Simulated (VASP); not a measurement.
# Basis-set limit of the G₀W₀ gap and valence-edge shift of layered SnSe₂

## What is wanted

SnSe₂ is a layered semiconductor with an indirect gap. Anyone designing a junction with it needs the gap, and for the band offset also the position of the valence edge. A G₀W₀ calculation gives both, but they drift as empty bands are added. Two runs of different size are at hand. The task is to predict a third, larger run from them, and then the complete basis.

## The model

An electron in state $n$ lowers its energy by pushing other electrons away (the Coulomb hole). At large wavenumber $G$ this is a second-order process: the electron scatters into an empty state near $\mathbf G$ and a second electron recoils to $-\mathbf G$. Both are treated as free and initially at rest, so the process costs $2\times\hbar^2G^2/2m$. With the bare interaction $v=e^2/\varepsilon_0G^2$ acting twice, the terms missing above a cutoff $G_c$ are

$$
\delta\varepsilon_n=-\bar n_n\int_{G>G_c}\frac{d^3G}{(2\pi)^3}\,\frac{v(G)^2}{\hbar^2G^2/m}
=-\frac{me^4\,\bar n_n}{6\pi^2\varepsilon_0^2\hbar^2}\,\frac{1}{G_c^3}.
$$

The integrand is $G^2/G^6$, hence the power $G_c^{-3}$, or $E_c^{-3/2}$ in energy. The factor $\bar n_n=\int|\psi_n|^2\,n(\mathbf r)\,d^3r$ is the electron density that the state samples. It enters because the hole is taken as local at short wavelengths.

High empty states are free-electron-like, so a cell of volume $V$ holds $N=VG_c^3/6\pi^2$ bands up to the cutoff. Since the missing terms are negative, a finite run places the level too high:

$$
\varepsilon_n(N)=\varepsilon_{n,\infty}+\frac{b_n}{N},\qquad
b_n=\frac{me^4\,\bar n_nV}{36\pi^4\varepsilon_0^2\hbar^2}.
$$

The coefficient is fitted below, which also absorbs the renormalization factor of the quasiparticle equation. For the gap it is the conduction coefficient less the valence one, so the drift cancels only as far as the two edges sample the same density.

The band sum and the screening cutoff limit the same $G$. If only one is raised, the other stops the sum and the result settles on a false plateau.

## Data

Starting structures of one or more of the runs were taken from the Crystallography Open Database.

| quantity | symbol | value | unit | origin |
| --- | --- | --- | --- | --- |
| k-point mesh of the calculation | $\mathbf{k}$ | 4×4×2 | – | setting of the run |
| band edges on the mesh: valence top, conduction bottom (fractional k); the true edges may lie off the mesh | $\mathbf{k}_v, \mathbf{k}_c$ | (0, 0, 0), (0.5, 0, 0.5) | – | computed [1] |
| Kohn-Sham gap on the mesh | $E_g^{KS}$ | 0.7597 | eV | computed [1] |
| bands, run 1 | $N_1$ | 176 | – | setting of the run |
| screening cutoff, run 1 | $E^\chi_1$ | 100 | eV | setting of the run |
| quasiparticle gap on the mesh, run 1 | $E_{g,1}$ | 1.313 | eV | computed [1] |
| shift of the valence top, run 1 | $\Delta_{v,1}$ | −0.206 | eV | computed [1] |
| bands, run 2 | $N_2$ | 356 | – | setting of the run |
| screening cutoff, run 2 | $E^\chi_2$ | 160 | eV | setting of the run |
| quasiparticle gap on the mesh, run 2 | $E_{g,2}$ | 1.353 | eV | computed [1] |
| shift of the valence top, run 2 | $\Delta_{v,2}$ | −0.423 | eV | computed [1] |
| bands, run 3 | $N_3$ | 656 | – | setting of the run |
| screening cutoff, run 3 | $E^\chi_3$ | 240 | eV | setting of the run |

[1] Computed: VASP 6.6.1, plane waves and PAW, G0W0 on LDA.

By the law $N\propto E^{3/2}$, the two increases of the screening cutoff call for about 2.0 and 1.8 times as many bands. The band numbers follow both factors, so $1/N$ may serve as the single variable.

## Working

The change of the variable between the first two runs is

$$
\delta x=\frac1{N_1}-\frac1{N_2}=\frac1{176}-\frac1{356}=0.002873 .
$$

For the gap, the coefficient and the limit are

$$
b=\frac{E_{g,1}-E_{g,2}}{\delta x}=\frac{1.313-1.353}{0.002873}\ \text{eV}=-13.9\ \text{eV},
$$

$$
E_{g,\infty}=E_{g,2}-\frac{b}{N_2}=1.353+\frac{13.9}{356}=1.392\ \text{eV}.
$$

The shift of the valence top is treated in the same way:

$$
b_v=\frac{\Delta_{v,1}-\Delta_{v,2}}{\delta x}=\frac{-0.206+0.423}{0.002873}\ \text{eV}=75.5\ \text{eV},
$$

$$
\Delta_{v,\infty}=\Delta_{v,2}-\frac{b_v}{N_2}=-0.423-\frac{75.5}{356}=-0.635\ \text{eV}.
$$

The sign of $b_v$ agrees with the model: the valence edge sinks as bands are added. The gap widens because the conduction edge sinks less. The share of the valence drift left in the gap is

$$
\left|\frac{b}{b_v}\right|=\frac{13.9}{75.5}=0.18 .
$$

For the third run, with 656 bands, the law predicts

$$
E_{g,3}=E_{g,\infty}+\frac{b}{N_3}=1.392-\frac{13.9}{656}=1.371\ \text{eV},
$$

$$
\Delta_{v,3}=\Delta_{v,\infty}+\frac{b_v}{N_3}=-0.635+\frac{75.5}{656}=-0.520\ \text{eV}.
$$

The gap should therefore rise from run 2 by

$$
\delta=E_{g,3}-E_{g,2}=1.371-1.353=0.018\ \text{eV}.
$$

| step | symbol | value | unit |
| --- | --- | --- | --- |
| change of the variable between the runs | $\delta x$ | 0.002873 | – |
| coefficient for the gap | $b$ | −13.9 | eV |
| limit of the gap | $E_{g,\infty}$ | 1.392 | eV |
| coefficient for the valence edge | $b_v$ | 75.5 | eV |
| limit of the valence shift | $\Delta_{v,\infty}$ | −0.635 | eV |
| predicted gap of run 3 | $E_{g,3}$ | 1.371 | eV |
| predicted valence shift of run 3 | $\Delta_{v,3}$ | −0.520 | eV |
| predicted change from run 2 | $\delta$ | 0.018 | eV |
| share of the valence edge's drift that is left in the gap | $∣b/b_v∣$ | 0.18 | – |

## Test against the third run

The reference is a G₀W₀ run of the same kind with the larger basis. It was not used in the fit, so it tests the extrapolation, though not the accuracy of G₀W₀ for the real crystal.

| quantity | model | reference value | unit | model less reference |
| --- | --- | --- | --- | --- |
| gap, against run 3 | 1.371 | 1.372 (a) | eV | −0.0010 |
| change from run 2 | 0.018 | 0.018 (a) | eV | 0 |
| valence shift of run 3 | −0.520 | −0.553 (a) | eV | +0.033 |

(a) Full calculation, as in [1].

The gap agrees within rounding. The rise from run 2 is the same test in another form; the printed gaps differ by 0.019 eV, which is also within rounding of the tabulated rise.

The valence edge does not agree. From run 2 to run 3 it sank by about 0.13 eV, where the law gave about 0.10 eV, so the slope is still growing by about a third. The gap came out right because the conduction edge must have missed by nearly the same amount. The good gap is thus a cancellation of errors between the edges, and does not show that either edge has reached the $1/N$ range.

Two causes can be weighed:

- **Unequal growth of bands and cutoff.** The numbers above show that the two keep step far too closely to explain a third of the slope.
- **Electrons that are not at rest.** Close to the nuclei, electrons have kinetic energies that can rival the smaller screening cutoffs. It can be argued that this compact charge responds fully only at larger $G$, so that the effective $\bar n_n$ grows with the cutoff. This has the right sign and would affect both edges. That it accounts for the whole miss is conjecture.

## Answer and its doubt

For the complete basis the law gives a gap of 1.39 eV on this mesh. Run 3 is still about 0.02 eV short of it. If the gap's slope were wrong by as much as the valence edge's, the limit would move by less than 0.01 eV.

The valence shift of −0.635 eV should not be used for an offset. With the steeper slope seen in run 3, the limit lies nearer −0.7 eV, and it may sink further if the slope keeps growing.

Both limits belong to these potentials and to the 4×4×2 mesh. Kohn-Sham calculations on the same structure show that the true band edges lie between the points of this mesh, with a gap smaller by nearly 0.2 eV. The quasiparticle gap between the true edges should therefore also be smaller than the value on the mesh, while a denser mesh would change the screening as well.

## What would do better

For the gap, a denser mesh is worth more than a larger basis. For the valence edge, a fourth run is needed, with bands and screening cutoff raised together. The wave-function cutoff of 300 eV must rise as well, since run 3 already screens up to 240 eV. Photoemission combined with inverse photoemission on a clean crystal would test the gap itself.

The same law covers the depth of the Sn 4d level below the valence top, since the potential used here treats that shell explicitly. This level samples a much higher density than the valence edge, so it should sink faster as bands are added. Following it through the same series of runs would test the link between drift and sampled density, and would show how late compact charge enters the $1/N$ range.

Measured cost of this study's runs, whether or not they are used above (VASP, SnSe2, 3 atoms), all on 4 MPI ranks of Intel Xeon Platinum 8375C at 2.90GHz (Ice Lake), shared host:

| run | level | k-mesh | cutoff | bands | screening cutoff | runs | wall time |
| --- | --- | --- | --- | --- | --- | --- | --- |
| SCF and bands | LDA | 6×6×4 to 10×10×6 | 350 eV to 390 eV | – | – | 4 | 24 to 40 s each |
| SCF and bands | PBE | 6×6×4 | 350 eV | – | – | 1 | 25 s |
| SCF and bands | r2SCAN | 6×6×4 | 350 eV | – | – | 1 | 91 s |
| cell relaxation | LDA | 6×6×4 | 450 eV | – | – | 2 | 12 s to 1.8 min each |
| SCF | LDA | 4×4×2 to 6×6×4 | 300 eV to 350 eV | – | – | 4 | 5 to 7.6 s each |
| SCF and bands | LDA, spin-orbit | 6×6×4 | 350 eV | – | – | 1 | 1.8 min |
| SCF and bands | r2SCAN, spin-orbit | 6×6×4 | 350 eV | – | – | 1 | 6.8 min |
| SCF and bands | HSE06 | 4×4×3 | 350 eV | – | – | 1 | 16 min |
| SCF and bands | PBE0 | 4×4×3 | 350 eV | – | – | 1 | 14 min |
| SCF and bands | – | 4×4×3 | 350 eV | – | – | 1 | 20 min |
| SCF | LDA, spin-orbit | 4×4×2 | 350 eV | – | – | 1 | 17 s |
| empty bands | LDA | 4×4×2 | 300 eV | – | – | 3 | 8.2 to 15 s each |
| G0W0 | LDA | 4×4×2 | 300 eV | 176 to 656 | 100 eV to 240 eV | 3 | 88 s to 12 min each |

Each time is that of one step. Some steps read the files of earlier runs, which need not all be listed here.
